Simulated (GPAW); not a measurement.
# Bands by layer and vacuum level of monolayer H-WTe2, part 4 of 5

Wanted: the bands by layer, the work function or ionisation potential, and valence spectra of monolayer H-WTe2. Spin–orbit coupling is left out of the bands unless a step names it.

GPAW 26.7.0; DFT, PBEsol, PAW datasets of GPAW, plane waves, scalar-relativistic.

So far, gap on the k-mesh (eV): step 2 (the crystal that the slab is cut from) 0.942.

**4. Bands by layer (continued)**

States with weight above 0.08 nearest the zero at K of the zone, within the window kept, -6.2 to 3.9 eV (levels that the program groups as degenerate share a row):

```
E (eV)  weight, total  weight, top  weight, middle
 -5.16           1.00         0.28            0.05
 -4.95           1.00         0.25            0.11
 -4.25           1.00         0.28            0.14
 -3.35           1.00         0.38            0.01
 -3.20           1.00         0.27            0.31
 -1.93           1.00         0.29            0.14
  0.00           1.00         0.12            0.60
  1.25           1.00         0.02            0.67
  2.03           1.00         0.28            0.22
  3.04           1.00         0.14            0.50
```

States with weight above 0.08 nearest the zero at Γ of the zone, within the window kept, -6.2 to 3.9 eV (levels that the program groups as degenerate share a row):

```
E (eV)  weight, total  weight, top  weight, middle
 -5.78           1.00         0.24            0.40
 -2.15           1.00         0.31            0.07
 -1.78           2.00         0.15            1.20
 -0.82           2.00         0.23            0.65
 -0.66           1.00         0.18            0.25
  3.32           2.00         0.62            0.22
  3.62           2.00         0.68            0.31
```

States with weight above 0.08 nearest the zero at M of the zone, within the window kept, -6.2 to 3.9 eV (levels that the program groups as degenerate share a row):

```
E (eV)  weight, total  weight, top  weight, middle
 -5.01           1.00         0.35            0.04
 -3.69           1.00         0.23            0.36
 -2.46           1.00         0.19            0.18
 -1.89           1.00         0.31            0.12
 -1.03           1.00         0.16            0.37
 -0.38           1.00         0.31            0.09
  1.93           1.00         0.04            0.74
  2.17           1.00         0.16            0.39
  3.07           1.00         0.18            0.43
  3.52           1.00         0.24            0.15
```

The largest force component on a free atom is 0.011 eV/Å, so the atoms are at rest for these settings too.

**5. Constant-energy maps**

Analysers record intensity over the zone at fixed energy, so the same weights are taken on a square grid of wave vectors.

run.py reads:

```python
import json
import numpy as np
from ase import Atoms
from ase.parallel import paropen
from gpaw import GPAW, PW, FermiDirac, Mixer, MixerDif, setup_paths

setup_paths.insert(0, '.')
atoms = Atoms(['Te', 'W', 'Te'],
              cell=[[3.479318, -0.0, 0.0], [-1.739659, 3.013178, 0.0], [0.0, 0.0, 18.587538]],
              scaled_positions=[[0.666667, 0.333333, 0.597547], [0.333333, 0.666667, 0.5], [0.666667, 0.333333, 0.402453]],
              pbc=(True, True, True))
params = dict(mode=PW(420),
              xc='PBEsol',
              kpts={'size': (12, 12, 1), 'gamma': True},
              occupations=FermiDirac(0.02),
              nbands=-8,
              maxiter=200,
              txt='gs.txt',
              mixer=Mixer(0.05, 8, 80))
atoms.calc = calc = GPAW(**params)
atoms.get_potential_energy()
ef = calc.get_fermi_level()
nk, ns = len(calc.get_ibz_k_points()), calc.get_number_of_spins()
out = dict(free=atoms.get_potential_energy(force_consistent=True), ef=ef, nel=calc.get_number_of_electrons(), cell=atoms.cell[:], frac=atoms.get_scaled_positions(wrap=False),
           eig=[[calc.get_eigenvalues(k, s) for k in range(nk)] for s in range(ns)], forces=atoms.get_forces(apply_constraint=False))
out['v'] = calc.get_electrostatic_potential().mean(axis=(0, 1))
kpts = [[0.300613, -0.255993, 0.0], [0.358895, -0.285135, 0.0], [0.417178, -0.314276, 0.0], [0.47546, -0.343417, 0.0], ..., [0.0, 0.0, 0.0]]  # list cut here
bands = calc.fixed_density(kpts=kpts, symmetry='off', txt='bands.txt', convergence={'bands': -2})
out['band_e'] = [[bands.get_eigenvalues(k, s) for k in range(len(kpts))] for s in range(ns)]
bands.write('bands.gpw', mode='all')
with paropen('out.json', 'w') as f:
    json.dump(out, f, default=lambda a: a.tolist())
```

Started as:

```bash
gpaw-setup -f PBEsol Te > setup.log
gpaw-setup -f PBEsol W > setup.log
OMP_NUM_THREADS=1 mpirun -n 4 gpaw python run.py > run.log
```

Numbers of over 12 decimals in the logs are rounded to 6 here.

Log:

```text
__  _  _
 | _ |_)|_||  |
 |__||  | ||/\| - 26.7.0

units:  Angstrom and eV
cores:  4
OpenMP: True

Versions:

Paths:

Git-hashes:

OMP_NUM_THREADS: 1

Environment variables:
  GPAW_CPUPY:          False
  GPAW_DEBUG:          False
  GPAW_MPI_BACKEND:    cgpaw
  GPAW_MPI_OPTIONS:    None
  GPAW_NO_C_EXTENSION: False
  GPAW_NO_GPU_MPI:     False
  GPAW_TRACE:          False
  GPAW_USE_GPUS:       False

Input parameters:
  mode=PW(ecut=420.0),
  kpts=MonkhorstPack(size=(12, 12, 1), gamma=True),
  maxiter=200,
  mixer=Pulay(name='pulay', nmaxold=8, beta=0.05, weight=80, sigma=0.015, g_ss=None),
  nbands=-8,
  occupations=Occupations(name='fermi-dirac', width=0.02, fixmagmom=False),
  xc=XC(name='PBEsol')

Diagonalizing LCAO Hamiltonian
Converting LCAO to pw mode

           Te

        W

           Te

Atoms  # Å, Bohr magnetons
|   | symbol |         x |        y |         z |    initial magnetic moments |
|---|--------|-----------|----------|-----------|-----------------------------|
| 0 |     Te |  1.739661 | 1.004392 | 11.106928 | ( 0.0000,  0.0000,  0.0000) |
| 1 |      W | -0.000002 | 2.008786 |  9.293769 | ( 0.0000,  0.0000,  0.0000) |
| 2 |     Te |  1.739661 | 1.004392 |  7.480610 | ( 0.0000,  0.0000,  0.0000) |

Unit cell  # Å
| periodic |         x |         y |         z |   lengths |     angles |
|----------|-----------|-----------|-----------|-----------|------------|
|      yes |  3.479318 | -0.000000 |  0.000000 |  3.479318 |  90.000000 |
|      yes | -1.739659 |  3.013178 |  0.000000 |  3.479318 |  90.000000 |
|      yes |  0.000000 |  0.000000 | 18.587538 | 18.587538 | 119.999998 |

Number of symmetries: 2
Symmetry operations  # r_c * U_cc + t_c -> r_c
|   | kind |            matrix            |
|---|------|------------------------------|
| 0 |  E   |  1, 0, 0,  0, 1, 0,  0, 0, 1 |
| 1 |  σ   |  1, 0, 0,  0, 1, 0,  0, 0,-1 |

BZ-sampling:
  Number of BZ points: 144
  Number of IBZ points: 74

  Monkhorst-Pack size: [12, 12, 1]
  Monkhorst-Pack shift: [0.041667, 0.041667, 0.0]

K-points  # in reciprocal-cell coordinates
|     |                                coordinates |     weight |
|-----|--------------------------------------------|------------|
|   0 | ( -0.00000000,  -0.00000000,   0.00000000) | 0.00694444 |
|   1 | ( -0.00000000,   0.08333333,   0.00000000) | 0.01388889 |
|   2 | ( -0.00000000,   0.16666667,   0.00000000) | 0.01388889 |
|   3 | ( -0.00000000,   0.25000000,   0.00000000) | 0.01388889 |
|   4 | ( -0.00000000,   0.33333333,   0.00000000) | 0.01388889 |
|   5 | ( -0.00000000,   0.41666667,   0.00000000) | 0.01388889 |
|   6 | ( -0.00000000,   0.50000000,   0.00000000) | 0.00694444 |
|   7 | (  0.08333333,  -0.41666667,   0.00000000) | 0.01388889 |
|   8 | (  0.08333333,  -0.33333333,   0.00000000) | 0.01388889 |
|   9 | (  0.08333333,  -0.25000000,   0.00000000) | 0.01388889 |
| ... |                                            |            |
|  73 | (  0.50000000,   0.50000000,   0.00000000) | 0.00694444 |

Plane wave coefficients: 3827
Cutoff: 420.0 eV

Spin-components: 1 (collinear spins)
Bands:           21
Projectors:      16
Spin-degeneracy: 2
Datatype:        complex128

  Storage: CPU
  Wave functions: 93_911_328 bytes (23_477_832 per core)
  Projectors: 102_855_264 bytes (25_713_816 per core)

Parallelization:
  kpt:    4
  domain: 1
  band:   1

Density:
  Valence electrons: 26.0
  Components: 1
  Grid points: [18 18 90]
  Charge: 0.0  # |e|

Potential:
  Grid points: [18 18 90]

species:
  Te:
    name:    Tellurium
    Z:       52.0
    valence: 6
    core:    46
    charge:  0.0  # [|e|]
    compensation charges:
      type: gauss
      rc: 0.36  # [Å]
      lmax: 2
    cutoffs:
      filter: 2.09  # [Å]
      core: 3.17  # [Å]
    projectors
    | kind |    occ | energy [eV] | rcut [Å] |
    |------|--------|-------------|----------|
    |   5s |  2.000 |     -15.132 |    1.180 |
    |   5p |  4.000 |      -5.970 |    1.196 |
    |    s |        |      12.080 |    1.180 |
    |    p |        |      21.241 |    1.196 |
    |    d |        |       0.000 |    1.238 |

    Using partial waves for Te as LCAO basis

  W:
    name:    Tungsten
    Z:       74.0
    valence: 14
    core:    60
    charge:  0.0  # [|e|]
    compensation charges:
      type: gauss
      rc: 0.40  # [Å]
      lmax: 2
    cutoffs:
      filter: 2.36  # [Å]
      core: 3.02  # [Å]
    projectors
    | kind |    occ | energy [eV] | rcut [Å] |
    |------|--------|-------------|----------|
    |   5s |  2.000 |     -78.864 |    1.344 |
    |   6s |  2.000 |      -5.730 |    1.344 |
    |   5p |  6.000 |     -43.252 |    1.355 |
    |   6p |  0.000 |      -1.338 |    1.355 |
    |   5d |  4.000 |      -4.526 |    1.228 |
    |    d |        |      22.686 |    1.228 |

    Using partial waves for W as LCAO basis

Reference energy: -808066.588330  # eV

eigensolver:
  PPCG
  Converge bands: occupied
  niter=2

density mixing:
  Pulay-Mixer
  Linear mixing parameters: 0.05
  Old densities: 8
  Fourier metric: weight=80, sigma=0.015

occupation numbers:
  Fermi-Dirac:
    width: 0.0200  # eV

poisson solver:
  ecut: 3360.0  # eV

xc functional:
  name: PBEsol with 2 nearest neighbor stencil

Initialization done in: 1.470 s

convergence criteria:
- Maximum [total energy] change in last 3 cyles: 0.0005 eV / valence electron
- Maximum integral of absolute [dens]ity change: 0.0001 electrons / valence electron
- Maximum integral of absolute [eigenst]ate change: 4e-08 eV^2 / valence electron
maximum number of iterations: 200

SCF iterations
|iter     |     time |      energy | eigst |  dens |
|---------|----------|-------------|-------|-------|
|iter:   1|       0s |  -20.162523 | -0.04 |       |
|iter:   2|       3s |  -20.051306 | -1.66 | -1.18 |
|iter:   3|       6s |  -19.904787 | -2.24 | -1.23 |
|iter:   4|       9s |  -19.824478 | -2.23 | -1.34 |
|iter:   5|      12s |  -19.821073 | -2.89 | -1.65 |
|iter:   6|      15s |  -19.817017c| -3.13 | -1.84 |
|iter:   7|      18s |  -19.817370c| -3.79 | -2.47 |
|iter:   8|      21s |  -19.817073c| -3.99 | -2.61 |
|iter:   9|      24s |  -19.817051c| -5.07 | -3.27 |
|iter:  10|      27s |  -19.817051c| -5.72 | -3.53 |
|iter:  11|      30s |  -19.817052c| -6.20 | -3.82 |
|iter:  12|      33s |  -19.817052c| -6.72 | -4.30c|
|iter:  13|      35s |  -19.817052c| -7.17 | -4.43c|
|iter:  14|      38s |  -19.817052c| -7.53c| -5.05c|

Converged in 14 steps
SCF loop duration: 39.887 s (2.849 s/step)
Energy contributions relative to reference atoms: (reference = -808066.588330)

Energy contributions:
  Kinetic:          24.089870
  Coulomb:         -23.327620
  Zero:              0.075129
  External:          0.000000
  Xc:              -20.654430
  Entropy:          -0.000000
  Spinorbit:         0.000000
  ----------------------------
  Free energy:     -19.817052
  Extrapolated:    -19.817052

dipole moment: (3.114556, -1.798300, -0.000512)  # |e|*Ang

Fermi level: 0.716
Eigenvalues  # (at kpt = [-0.000, -0.000, 0.000])
| band index |      eig [eV] | occ [0-2] |
|------------|---------------|-----------|
|          0 |       -73.360 |     2.000 |
|        ... |               |           |
|          5 |       -11.825 |     2.000 |
|          6 |        -5.541 |     2.000 |
|          7 |        -1.903 |     2.000 |
|          8 |        -1.537 |     2.000 |
|          9 |        -1.537 |     2.000 |
|         10 |        -0.573 |     2.000 |
|         11 |        -0.573 |     2.000 |
|         12 |        -0.420 |     2.000 |
|         13 |         3.566 |     0.000 |
|         14 |         3.566 |     0.000 |
|         15 |         3.862 |     0.000 |
|         16 |         3.862 |     0.000 |
|         17 |         4.269 |     0.000 |
|         18 |         4.741 |     0.000 |
|         19 |         5.341 |     0.000 |
|         20 |         6.329 |     0.000 |

Gap: 1.252 eV
Transition (v -> c):
  (s=0, k=52, n=12, [0.33, 0.33, 0.00]) -> (s=0, k=52, n=13, [0.33, 0.33, 0.00])
No difference between direct/indirect transitions

Forces  # eV/Ang
|        x |        y |        z |
|----------|----------|----------|
| -0.00003 |  0.00002 | -0.01101 |  # Te   0
|  0.00006 | -0.00003 |  0.00000 |  # W    1
| -0.00003 |  0.00002 |  0.01101 |  # Te   2

Force computation time: 0.185  # s

timing:  # [seconds]
  Total:  143.563  # ━━━━━━━━━━━━━━━━━━━━━━━━━━━━━━━━━━━━━━━━━━━━━━━━━━━━━━━━
  Init:     1.028  # ╸
  SCF:     39.887  # ━━━━━━━━━━━━━━━╸
  Forces:   0.185  #

Max RSS: 343.684  # MiB
```

It took 2.4 min on 4 MPI ranks of Arm Neoverse V1, shared host; 9.7 min of CPU time.

A(k, E = -0.30 eV), top over kx and ky. Zero: valence-band maximum; centre [0, 0, 0]; axes [1, 0, 0], [0, 1, 0].

Ten even steps from '_' (0.015 eV⁻¹) to '@' (0.974 eV⁻¹):
```
______..++**==%%::......__......::%%==**++..______
______..##..____==++----------++==____..##..______
______..##______..@@++++++++++@@..______##..______
______..##..____--##----------##--____..##..______
______..**==::##==..............==##::==**..______
______::++%%++::..______________..::++%%++::______
____..--++--....__________________....--++--..____
__..::++==::..______________________..::==++::..__
....--++--..__________________________..--++--....
::++##==::______________________________::==##++::
##--##==..______________________________..==##--##
____..==..______________________________..==..____
______++..______________________________..++______
____..==..______________________________..==..____
##--##==..______________________________..==##--##
::++##==::______________________________::==##++::
....--++--..__________________________..--++--....
__..::++==::..______________________..::==++::..__
____..--++--....__________________....--++--..____
______::++%%++::..______________..::++%%++::______
______..**==::##==..............==##::==**..______
______..##..____--##----------##--____..##..______
______..##______..@@++++++++++@@..______##..______
______..##..____==++----------++==____..##..______
______..++**==%%::......__......::%%==**++..______
```
Columns: kx (Å⁻¹) from -1.26 to 1.26; rows upwards: ky (Å⁻¹) from -1.26 to 1.26.

A(k, E = -0.80 eV), top over kx and ky. Zero: valence-band maximum; centre [0, 0, 0]; axes [1, 0, 0], [0, 1, 0].

Ten even steps from '_' (0.01 eV⁻¹) to '@' (1.70 eV⁻¹):
```
==______________________________________________==
..______________________________________________..
..______________________________________________..
..______________________________________________..
++______________________________________________++
--______________________________________________--
..____________________..==..____________________..
____________________..==__==..____________________
________________....==++++++==....________________
____________..::..++%%++::++%%++..::..____________
______________--..--==%%++%%==--..--______________
______________::++::==######==::++::______________
______________::##@@%%##%%##%%@@##::______________
______________::++::==######==::++::______________
______________--..--==%%++%%==--..--______________
____________..::..++%%++::++%%++..::..____________
________________....==++++++==....________________
____________________..==__==..____________________
..____________________..==..____________________..
--______________________________________________--
++______________________________________________++
..______________________________________________..
..______________________________________________..
..______________________________________________..
==______________________________________________==
```
Columns: kx (Å⁻¹) from -1.26 to 1.26; rows upwards: ky (Å⁻¹) from -1.26 to 1.26.

Levels are drawn here with a half width of 0.05 eV, so heights of A(k,E) don't compare between steps with other widths.

In the map at -0.30 eV the intensity peaks 1.10 Å⁻¹ from the map's centre (the map runs past the first zone), and 28 % of the points pass 30 % of that peak; the grid step of 0.11 Å⁻¹ is coarse against sharp contours.

[end of part 4 of 5]

[Logs are printed without paths, hosts, clocks, repeated set-up lines and the standing remarks that a program may print on its own settings, such as how far it seeks lower states.]

[Hosts, paths, dates, database ids (printed as entryN), source tags and the programs' standing remarks are cut or masked in the printed files.]

[Maps of the electrostatic potential energy from the unnamed code leave out the sawtooth potential of an applied field or a dipole correction, so their vacuum need not be flat; work functions include it.]
